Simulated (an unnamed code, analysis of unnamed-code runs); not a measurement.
# The vacancy V_F in ScOF (P2_1/c) at charge 0, part 2 of 2

Wanted: the geometry of V_F at charge 0 in ScOF (P2_1/c), and the states that it brings. We take a cell of 48 host atoms with 1 F taken out.

unnamed code; plane-wave PAW DFT, LDA; relaxation and single points of a defect supercell.

So far: The starting structure; Relaxing the atoms, LDA.

## (3) Single point on the relaxed structure

Level of this step: plane-wave PAW DFT, LDA; single point of a neutral defect supercell on the structure relaxed with LDA (unnamed code).

This run also reports how far each state near the gap is spread, and the spin density at the nuclei.

Contents of q0_M1.point/input.yaml:

```yaml
crystal:
  checkpoint: "../q0_M1.relax_smeared.run"
  host: checkpoint
basis:
  ecutwfc: 420
  xc_grid: 2
hamiltonian:
  xc: lda
kpoints:
  mp_grid: { grid: [1, 1, 1] }
magnetization:
  spin_polarized: true
  initial_magnetization: 1
  spin_locking: { lock_magnetization: hard }
scf:
  occupations: { method: fermi_dirac, width: 0.01 }
  max_iter: 100
output:
  forces: true
  eigenvalues: true
  charged_corrections:
    epsilon: [[3.33, 0.0, -0.09], [0.0, 4.06, 0.0], [-0.09, 0.0, 3.96]]
    static_epsilon: [[9.23, 0.0, -0.78], [0.0, 15.47, 0.0], [-0.78, 0.0, 14.34]]
    defect_position: [0.491538, 0.800134, 0.634296]
  eigenstates: { localisation: true }
  populations: true
  efg: {}
  band_densities: [{ bands: [v1, v1] }, { bands: [c1, c1] }]
  write_density: true
  write_potential: true
  volumetric_format: npy
checkpoint:
  write: "../q0_M1.point.run"
  compress: false
  write_wavefunctions: false
  write_every: 100000
```

On the command line:

```bash
$ dft run input.yaml --threads 4 --pin off --max-ram 7536MiB --backend cpu --events-out ev --progress --plain --runs-dir out
```

Numbers of over 12 decimals in the logs are rounded to 6 here.

Log:

```text
[...]
crystal.checkpoint: the structure is that of <dir>, a `relax` run, at its step 5: its result, under lda at a charge of 0 e; 47 atoms read, 0 with a starting moment; no density is read with it (checkpoint.read); crystal.structure_sha256 for this input is
[...]
Crystal: 47 atoms, lattice volume = 523.915 Å³
Basis set: ecut = 420 eV, 10199 PW (Γ), exchange–correlation on 128×120×128 points (8 copies of the dense FFT grid, shifted against one another)
Bands: 236, of which v1, the nominal top of the filled ones, is band 189 counted from 1 (188 counted from 0)
Symmetry: 1 space group operations
[...]
k-points: 1
[...]
Starting moments: Σ|m| = 1 μB on 47 of 47 sites
[...]
SCF iter   1: F=—  HF=-54276.261334 eV  |F-HF|=—  |Δ(HF+E_count)|=         —  Δρ=1.21e-1 (↑1.21e-1 ↓1.18e-1)  dr2=3.77e2  dr2_m=1.19e-1  M=1.000 μB ∫|m|=1.061 μB  β_m=0.30  ethr=3.10e-3  ⟨swp⟩=6.0  Hψ=1562  notcnv=0  defer=54
[...]
SCF iter  14: F=-54312.502324 eV  HF=-54312.502324 eV  |F-HF|=6.12e-9  |Δ(HF+E_count)|=   7.63e-9  Δρ=7.47e-7 (↑7.46e-7 ↓7.47e-7)  dr2=1.06e-8  dr2_m=2.16e-11  M=1.000 μB ∫|m|=1.030 μB  ethr=8.50e-12  ⟨swp⟩=17.0  Hψ=3650  notcnv=0
SCF 1 converged in 14 iterations: F = -54312.502324 eV  dr2 = 1.06e-8
[...]
SCF converged after 14 iterations
[...]
Magnetization: 1.0000 μB (189.0000 up, 188.0000 down)
Absolute magnetization: 1.0310 μB (∫|ρ↑−ρ↓|, with the PAW one-centre terms)
[...]
Per-site moments (μB) at R_I (Å): [(0.067946, 0.839851), (0.0023267, 0.839891), (0.000937434, 0.841734), [... 44 left out ...]
Free energy (F): -54312.502324 eV
[...]
Internal energy: -54312.502324 eV  (E = F + TS)
E sigma→0 (E₀):  -54312.502324 eV
Fermi energy:    11.451017 (↑ 11.639501, ↓ 9.658311) eV
[...]
--- Forces (eV/Å), atoms counted from 1 ---
  atom   1  Sc     0.00184667    -0.00427643     0.00498711
  atom   2  Sc    -0.00094328    -0.00137509     0.00095921
  [... 8 atoms left out ...]
  atom  11  Sc    -0.00373940    -0.00303667     0.00125967
  [... 2 atoms left out ...]
  atom  14  Sc     0.00306186     0.00876621    -0.00753336
  [... 6 atoms left out ...]
  atom  21  O     -0.00996819    -0.00146807    -0.00249366
  [... 5 atoms left out ...]
  atom  27  O      0.00416117    -0.00107468     0.00062673
  [... 9 atoms left out ...]
  atom  37  F     -0.00172351    -0.00120976     0.00280725
  [... 1 atom left out ...]
  atom  39  F     -0.00061271     0.00337686    -0.00010304
  [... 3 atoms left out ...]
  atom  43  F      0.00060097     0.00296039    -0.00240020
  [... 1 atom left out ...]
  atom  45  F     -0.00011203     0.00023037    -0.00433948
  atom  46  F     -0.00155549    -0.00173733     0.00811487
  [... 1 atom left out ...]
  max |Σ_I F_I| component: 2.51e-5 eV/Å
--- PAW observables at the nuclei: V_zz in 10²¹ V/m², potentials from the cell's mean, atoms counted from 1 ---
  atom   1  Sc V_zz =    -2.857018   η = 0.7551   by run symmetry: allowed
            electrostatic potential = -2369.688090 V   contact ρ = 48233.968851 e/Å³   contact ρ_s (e/Å³): all electrons +0.329208, valence +0.439359
  [... 18 lines on atoms farther from the defect left out ...]
  atom  11  Sc V_zz =    +3.742798   η = 0.2820   by run symmetry: allowed
[...]
atom  14  Sc V_zz =    +3.832194   η = 0.3928   by run symmetry: allowed
[...]
atom  21  O  V_zz =    -1.026199   η = 0.8700   by run symmetry: allowed
[...]
atom  27  O  V_zz =    +0.842211   η = 0.1725   by run symmetry: allowed
[...]
atom  37  F  V_zz =    -3.393218   η = 0.9958   by run symmetry: allowed
[...]
atom  39  F  V_zz =    -3.415253   η = 0.9078   by run symmetry: allowed
[...]
atom  43  F  V_zz =    -3.985968   η = 0.7593   by run symmetry: allowed
[...]
atom  45  F  V_zz =    -3.628729   η = 0.7674   by run symmetry: allowed
[...]
atom  46  F  V_zz =    -3.336533   η = 0.8822   by run symmetry: allowed
[...]
--- Band table (eV) ---
[...]
--- Löwdin populations: 47 sites ---
  site symbol       q [e]    m [muB]
     0     Sc      9.9366     0.2180
     1     Sc      9.8328     0.0047
  [... 8 atoms left out ...]
    10     Sc      9.9639     0.2988
  [... 2 atoms left out ...]
    13     Sc      9.9483     0.2452
  [... 6 atoms left out ...]
    20      O      6.6491     0.0017
  [... 5 atoms left out ...]
    26      O      6.6497     0.0003
  [... 9 atoms left out ...]
    36      F      7.4573     0.0056
  [... 1 atom left out ...]
    38      F      7.4570     0.0027
  [... 3 atoms left out ...]
    42      F      7.4485     0.0036
  [... 1 atom left out ...]
    44      F      7.4557     0.0047
    45      F      7.4550     0.0067
  [... 1 atom left out ...]
  spilling = 0.002902 (of n_electrons = 377.000000)
--- Band densities, each state counted as filled ---
  window                                       electrons  max residual (eV)  cut levels
  bands: [v1, v1]                    1.000000 + 1.000000             6.4e-5           0
  bands: [c1, c1]                    1.000000 + 1.000000             9.3e-5           0
```

The job ended after 16 s (4 threads of Intel Xeon Platinum 8488C (Sapphire Rapids), shared host; peak memory 1.1 GiB).

From eigenstates.tsv, first k-point; energies on the run's zero. The participation number counts the atoms that a state is spread over, of 47; bands count from 0.

| spin | band | energy (eV) | occupation | participation | largest share on | share |
| --- | --- | --- | --- | --- | --- | --- |
| down | 182 | 7.330 | 1.00 | 18.1 | O29 | 0.10 |
| down | 183 | 7.341 | 1.00 | 21.3 | O25 | 0.07 |
| down | 184 | 7.412 | 1.00 | 15.4 | O27 | 0.10 |
| down | 185 | 7.431 | 1.00 | 14.5 | O21 | 0.11 |
| down | 186 | 7.502 | 1.00 | 16.4 | O32 | 0.09 |
| down | 187 | 7.511 | 1.00 | 16.5 | O23 | 0.10 |
| down | 188 | 11.802 | 0.00 | 9.4 | Sc11 | 0.20 |
| down | 189 | 12.212 | 0.00 | 18.5 | Sc5 | 0.10 |
| down | 190 | 12.226 | 0.00 | 19.5 | Sc13 | 0.09 |
| down | 191 | 12.260 | 0.00 | 22.7 | Sc2 | 0.09 |
| down | 192 | 12.487 | 0.00 | 20.3 | Sc7 | 0.10 |
| up | 183 | 7.336 | 1.00 | 21.1 | O25 | 0.07 |
| up | 184 | 7.406 | 1.00 | 15.5 | O27 | 0.09 |
| up | 185 | 7.427 | 1.00 | 14.5 | O30 | 0.11 |
| up | 186 | 7.497 | 1.00 | 16.0 | O32 | 0.09 |
| up | 187 | 7.508 | 1.00 | 16.1 | O23 | 0.10 |
| up | 188 | 11.100 | 1.00 | 7.9 | Sc11 | 0.23 |
| up | 189 | 12.181 | 0.00 | 21.1 | Sc14 | 0.11 |
| up | 190 | 12.196 | 0.00 | 22.6 | Sc13 | 0.07 |
| up | 191 | 12.240 | 0.00 | 23.2 | Sc2 | 0.08 |
| up | 192 | 12.446 | 0.00 | 21.1 | Sc5 | 0.10 |
| up | 193 | 12.487 | 0.00 | 19.8 | Sc12 | 0.11 |

Under LDA at the zone centre alone, the highest filled state is spin up, spread over 8 of 47 atoms, and the lowest empty one, 0.70 eV above it, is spin down, spread over 9 of 47 atoms.

Löwdin populations of the atoms near the centre, and their excess over far atoms of the same element, which can also hold differences between inequivalent host sites (the log counts sites from 0):

| atom | distance from the centre (Å) | electrons | excess |
| --- | --- | --- | --- |
| Sc11 | 2.11 | 9.964 | 0.130 |
| Sc14 | 2.19 | 9.948 | 0.114 |
| Sc1 | 2.25 | 9.937 | 0.103 |
| O21 | 2.42 | 6.649 | 0.002 |
| F43 | 2.49 | 7.448 | -0.008 |
| F46 | 2.65 | 7.455 | -0.002 |
| F45 | 2.71 | 7.456 | -0.001 |
| F39 | 2.71 | 7.457 | 0.000 |

The largest moments in the atoms' spheres: Sc11 0.09, Sc14 0.07, Sc1 0.07, F46 0.01, F37 0.01, O21 0.01 μB.

Contact couplings A = (2/3) μ0 ge μB gN μN ρs / (2S h), for each element's most abundant magnetic isotope:

| atom | isotope | distance from the centre (Å) | contact spin density (e/Å³) | A (MHz) |
| --- | --- | --- | --- | --- |
| Sc11 | 45Sc | 2.11 | 0.835 | 134.5 |
| F46 | 19F | 2.65 | 0.179 | 111.8 |
| F45 | 19F | 2.71 | 0.164 | 102.1 |
| Sc14 | 45Sc | 2.19 | 0.543 | 87.6 |
| F39 | 19F | 2.71 | 0.126 | 78.5 |
| F37 | 19F | 2.76 | 0.104 | 64.9 |
| F43 | 19F | 2.49 | 0.103 | 64.1 |
| F33 | 19F | 5.06 | 0.0926 | 57.7 |
| Sc1 | 45Sc | 2.25 | 0.329 | 53.1 |
| Sc5 | 45Sc | 4.03 | 0.141 | 22.7 |

Spin density in the ab plane at fractional z = 0.634, through the centre, with atoms of Sc and O and F within 0.45 Å of it.

Ten even steps from '0' (0.000 e/Å³) to '9' (0.068 e/Å³), each cell a mean:
```
00000000000112221000000000
00000000001234432100000000
00000000012467653110000000
00000000124689753110000000
00000000125799753100000000
00000000135899642100000000
00000000136897521000000000
00000000126985310000000000
00000000025863100000000000
00000000002410000000000000
00000000024300000000000000
00000000035200000000000000
00000000001000000000000000
00000000000000000000000000
00000000000000000000000000
00000000011000000000000000
00000000010000000000000000
00000000000000000000000000
00000000000000000000000000
00000000000000000000000000
00000000000000000000000000
00000000000000000000000000
00000000000001100000000000
```
Columns run along a (9.4 Å), rows up along b (8.3 Å). Atoms in or near the plane, at fractional coordinates: Sc at (0.38, 0.49), Sc at (0.88, 0.99), Sc at (0.09, 0.76), Sc at (0.59, 0.26), O at (0.38, 0.28), O at (0.88, 0.78), O at (0.13, 0.03), O at (0.63, 0.53), F at (0.99, 0.30).

Valence density in the ab plane at fractional z = 0.634, through the centre, with atoms of Sc and O and F within 0.45 Å of it. It is the smooth field of the valence electrons, not physical close to the nuclei.

Values in units of 1e0 e/Å³, 12 rows by 16 columns, each cell a mean:
```
0.5 2.1 1.6 0.3 0.1 0.0 0.0 0.0 0.0 0.1 0.1 0.1 0.1 0.9 2.1 0.7
0.3 1.1 1.0 0.2 0.1 0.0 0.0 0.1 0.1 0.0 0.0 0.0 0.1 0.7 1.5 0.6
2.2 6.3 3.7 0.3 0.1 0.0 0.0 0.1 0.1 0.0 0.0 0.1 0.5 4.0 5.2 1.0
2.3 4.2 1.4 0.4 0.2 0.1 0.1 0.1 0.1 0.1 0.1 0.1 0.5 2.0 1.5 0.4
0.2 0.2 0.7 2.1 0.8 0.2 0.9 0.9 0.2 0.6 1.2 0.5 0.2 0.2 0.1 0.1
0.1 0.1 0.6 1.1 0.4 1.3 4.7 2.9 0.7 3.7 5.0 1.0 0.1 0.0 0.0 0.1
0.2 0.1 0.1 0.1 0.1 1.1 2.3 0.8 0.5 2.0 1.6 0.3 0.1 0.0 0.0 0.1
3.5 0.5 0.1 0.0 0.1 0.6 1.3 0.6 0.3 1.1 0.9 0.2 0.0 0.0 0.2 2.1
5.7 0.4 0.0 0.1 0.5 3.9 5.1 1.1 2.2 6.2 3.7 0.3 0.1 0.1 0.8 7.3
0.5 0.1 0.1 0.1 0.5 2.1 1.6 0.4 2.3 4.2 1.4 0.3 0.2 0.1 0.4 1.1
0.2 0.6 1.3 0.6 0.2 0.2 0.1 0.1 0.2 0.3 0.7 2.0 0.7 0.2 0.9 1.0
0.7 3.8 5.1 1.0 0.1 0.0 0.0 0.1 0.1 0.1 0.7 1.1 0.3 1.2 4.7 2.9
```
Columns run along a (9.4 Å), rows up along b (8.3 Å). Atoms in or near the plane, at fractional coordinates: Sc at (0.38, 0.49), Sc at (0.88, 0.99), Sc at (0.09, 0.76), Sc at (0.59, 0.26), O at (0.38, 0.28), O at (0.88, 0.78), O at (0.13, 0.03), O at (0.63, 0.53), F at (0.99, 0.30).

Electrostatic potential energy in the ab plane at fractional z = 0.634, through the centre, with atoms of Sc and O and F within 0.45 Å of it. With pseudopotentials it is smooth inside the atoms' cores, unlike the true potential.

Ten even steps from '0' (-45 eV) to '9' (14 eV), each cell a mean:
```
87336999999999999999864246
99888999999999999999876678
98777899999999999999988889
86335799999999999999985469
62003799999999999999951148
40004899999999999999931268
41036899999999999999964687
65578889998889999999999998
88888569987678998899999999
99997469863257863479999999
99998898730047720279999999
99999998620158621489999999
99999998654579856899999999
89999999877899988899999999
36999999976898765689999985
14999999732587411479999951
27999999400585000379999941
79999998423774001589999965
99999999778975225799999988
89999999999987678877998877
79866899999999899746987545
78412799999999999768974114
76202899999999999999862004
```
Columns run along a (9.4 Å; values clipped at the 3rd and 97th percentile), rows up along b (8.3 Å). Atoms in or near the plane, at fractional coordinates: Sc at (0.38, 0.49), Sc at (0.88, 0.99), Sc at (0.09, 0.76), Sc at (0.59, 0.26), O at (0.38, 0.28), O at (0.88, 0.78), O at (0.13, 0.03), O at (0.63, 0.53), F at (0.99, 0.30).

From the caveats of place-levels on the LDA run of this state at the zone centre alone, each cut to its opening words:

- charge 0 (1 μB): its only k-point is the zone centre, where a defect's energies can be off by tenths of an eV or more
- charge 0 (1 μB): its displacements don't fall off away from the defect: farther atoms stand 0.015 Å off the host's places
- charge 0 (1 μB): flagged: stability check not made

## (4) Results

- charge: 0
- total moment: 1.00 μB, locked in the input
- energy gained in the first finished relaxation of this state as set up: 1.97 eV, from the randomly displaced start
- largest displacement from the ideal sites: 0.10 Å
- atoms nearest to the centre: Sc 2.11, Sc 2.19, Sc 2.25, O 2.42, F 2.49, F 2.65, F 2.71, F 2.71 Å
- highest filled state at the first k-point: spin up, spread over 8 of 47 atoms
- lowest empty state at the first k-point: 0.70 eV above it, spin down, spread over 9 of 47 atoms
- largest contact hyperfine coupling: 135 MHz (45Sc, Sc11)

What this shows: At charge 0 the cell relaxes by 1.97 eV from its start (a figure that depends in part on that start) in its first finished relaxation; after the last one (LDA) atoms stand up to 0.10 Å from the ideal sites; at the first k-point the highest filled state is spread over 8 of 47 atoms and the lowest empty one lies 0.70 eV above it. place-levels (LDA) holds charge 0 at 1 μB. The energy fell by 1.965 eV from the randomly displaced start; against the sites as typed, O21 ends farthest off, by 0.10 Å, once the mean shift is taken out. What this leaves open: sampling at the zone centre alone can move energies of charged and open-shell states by tenths of an eV or more in cells of this size; the images are only 8.3 Å apart; LDA makes the gap too small and tends to spread out bound carriers.

[Logs are printed without paths, hosts, clocks, repeated set-up lines and the standing remarks that a program may print on its own settings, such as how far it seeks lower states.]

[Hosts, paths, dates, database ids (printed as entryN), source tags and the programs' standing remarks are cut or masked in the printed files.]

[A defect's name tells the site on which it was built; relaxed atoms can leave that site.]

[For some hosts the program warned that the k-mesh of the response run may be too coarse for force constants and the static dielectric constant; such warnings are not shown here.]
